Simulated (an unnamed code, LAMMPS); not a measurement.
# Site preference of P in place of Si in glassy 60SiO2-7Al2O3-17Li2O-17SrO (mol %) (89 atoms): runs compared

At which site of glassy 60SiO2-7Al2O3-17Li2O-17SrO (mol %) (89 atoms) does P in place of Si cost least, and what about the site decides it?

Computed with the unnamed code: Kohn-Sham DFT, PBE, PAW (set soft_2), plane waves.

In doubt: warnings of the run leave room for a lower electronic state (in some of the runs), so energies may not be the lowest and differences between runs may mislead.

## Step 1: The cell as built

The cell holds 89 atoms: 18 Si, 4 Al, 10 Li, 5 Sr and 52 O. Cell: a = 10.400 Å, b = 10.400 Å, c = 10.400 Å, α = 90.0°, β = 90.0°, γ = 90.0°. 89 atoms (18 Si, 4 Al, 10 Li, 5 Sr, 52 O) placed at random at 2.76 g/cm³, melted at 4000 K for 10 ps at fixed volume with the Morse and Coulomb pair potential with partial charges (Pedone, Malavasi, Menziani, Cormack and Segre, J. Phys. Chem. B 110, 11780 (2006)). Quenched from 4000 K to 300 K at 50 K/ps and fixed volume, held 10 ps at zero pressure.

Limits known from the start: The quench rate of 50 K/ps is many orders above laboratory rates, so the cell is likely richer in defects and strain than a real sample. The starting topology of bonds comes from the classical model, and needn't be the one that DFT or experiment would give. Only the Γ point is sampled, in a cell whose shortest periodic width is 10 Å.

## Step 2: The reference run

The reference is a single point at the end of the relaxation.

Every defect cell starts from the geometry of this run and is relaxed in the fixed cell.

Its input, with most atom lines left out:

```yaml
crystal:
  lattice:
    - [10.39961, 0.0, 0.0]
    - [0.0, 10.39961, 0.0]
    - [0.0, 0.0, 10.39961]
  atoms:
    - { symbol: Si, position: [0.39646, 0.03439, 0.25309] }
    - { symbol: Si, position: [0.36557, 0.04186, 0.94863] }
    - { symbol: Si, position: [0.26693, 0.98694, 0.51279] }
    - { symbol: Si, position: [0.51306, 0.36918, 0.05965] }
    - { symbol: Si, position: [0.54037, 0.88684, 0.58374] }
    - { symbol: Si, position: [0.38246, 0.74445, 0.2327] }
    - { symbol: Si, position: [0.28586, 0.75027, 0.94443] }
    [... atom lines 8 to 89 left out ...]
kpoints:
  mp_grid: { grid: [1, 1, 1] }
hamiltonian:
  xc: pbe
scf:
  occupations: { method: fixed }
output:
  forces: true
  stress: true
  populations: true
  dos:
    method: { smearing: { sigma: 0.15 } }
    de: 0.1
    projected: { site_lists: { Al: [Al], Li: [Li], O: [O], Si: [Si], Sr: [Sr] } }
  eigenvalues: true
  write_density: true
  write_potential: true
  volumetric_format: npy
```

```
free energy per atom   : -707.6316 eV/atom
r.m.s. force component : 0.01082 eV/Å
pressure               : 0.342 GPa
```

Filled and empty levels are parted by 3.12 eV (at Γ alone); a semilocal functional tends to put such gaps too low. In a disordered cell it changes from sample to sample, and tail or defect levels can set it.

## Step 3: The runs

Each row is one run, on 4 threads of Arm Neoverse V2, shared host. The free energy is the program's total, comparable only between runs with the same functional, potentials and atoms.

```
                                 run  atoms    outcome  ionic steps, all passes  free energy (eV)     time  host memory (GiB)
           Single point at the start     89  converged                        -        -62971.031    9.2 s                1.3
                          Relaxation     89  converged                       15        -62979.210     95 s                1.2
Single point at the relaxed geometry     89  converged                        -        -62979.210     14 s                1.4
         P on a site of Si, site Si8     89  converged                       19        -63095.379  7.5 min                2.2
         P on a site of Si, site Si4     89  converged                       10        -63094.766  3.9 min                2.2
         P on a site of Si, site Si6     89  converged                       11        -63094.712   10 min                2.3
        P on a site of Si, site Si10     89  converged                       12        -63094.299  4.8 min                2.3
        P on a site of Si, site Si18     89  converged                       11        -63094.220  4.2 min                2.2
```

In some runs the program notes that starting moments were not kept. Further notices: convergence withheld; earlier solves read negative; negative dielectric reading.

The surroundings of site Si8, the cheapest one, after relaxation, nearest first, numbered as they follow in the input and with coordinates relative to it.

```
atom      x      y      z  distance (Å)  bonds
  P8   0.05   0.14   0.14          0.21      4
 O88   0.44  -1.30   0.22          1.39      2
 O54  -1.51   0.19   0.09          1.53      3
 O80   0.65   0.95  -1.05          1.56      4
 O60   0.45   0.99   1.43          1.80      2
Li31  -1.12  -2.09   1.01          2.58      3
 Si9  -2.65   1.52   0.15          3.06      4
Li32   1.52   2.66  -0.26          3.07      4
Al22   1.98   0.60  -2.29          3.09      4
Li24  -2.80  -1.30  -0.78          3.19      4
Si10   1.76   1.49   2.36          3.30      4
 O82  -1.88   2.67  -0.65          3.33      3
 O74   2.18  -1.15  -2.33          3.40      2
```

The column of bonds counts only the pairs O-Si within 2.12 Å, O-Li within 2.38 Å, O-Sr within 3.05 Å, O-Al within 2.23 Å, O-P within 1.98 Å; other neighbours, such as metal atoms beside each other in a compound, aren't counted, and periodic images can show an atom twice.

## Step 4: The sites compared

All these cells hold the same atoms, so their energies can be compared with no chemical potential.

```
site  neighbours  mean distance (Å)  atoms within 6 Å  energy over the best site (eV)  before relaxation (eV)  gain on relaxing (eV)  moment (μB)
 Si8          O4               1.64                73                            0.00                    0.00                   0.94          1.0
 Si4          O4               1.65                66                            0.61                    0.28                   0.61          0.9
 Si6          O4               1.63                72                            0.67                    0.55                   0.83          0.0
Si10          O4               1.64                71                            1.08                    0.70                   0.57          1.0
Si18          O4               1.64                66                            1.16                    0.71                   0.50          1.0
```

Neighbours are those of the relaxed host within 2.08 Å (O-Si); other pairs aren't counted.

## Step 5: What came out

The cheapest site is Si8 (4 neighbours, O4); the dearest, Si18 (4 neighbours, O4), costs 1.2 eV more. Over 5 sites the energy shows no clear trend with the mean distance to neighbours. Relaxation gains 0.50 to 0.94 eV and leaves the best site the same.

Caveats: Defects are neutral and interact with their images. The reference ran with fixed occupations, but 5 of the 5 defect cells with fermi-dirac smearing of 0.025 eV, spin polarised. In a disordered cell the relaxation can also rearrange atoms far from the site. In the spin-polarised runs the search for a state of lower energy was switched off. Only 5 of the 18 Si sites were tried; unless symmetry makes the others alike to these, a cheaper one may exist. A local or semilocal functional tends to spread out the unpaired spin of such defects. Sites that ended on different moments differ in electronic state too.

The DFT runs together took 33 min of wall time.

[Logs are printed without paths, hosts, clocks, repeated set-up lines and the standing remarks that a program may print on its own settings, such as how far it seeks lower states.]

[Hosts, paths, dates, database ids (printed as entryN), source tags and the programs' standing remarks are cut or masked in the printed files.]
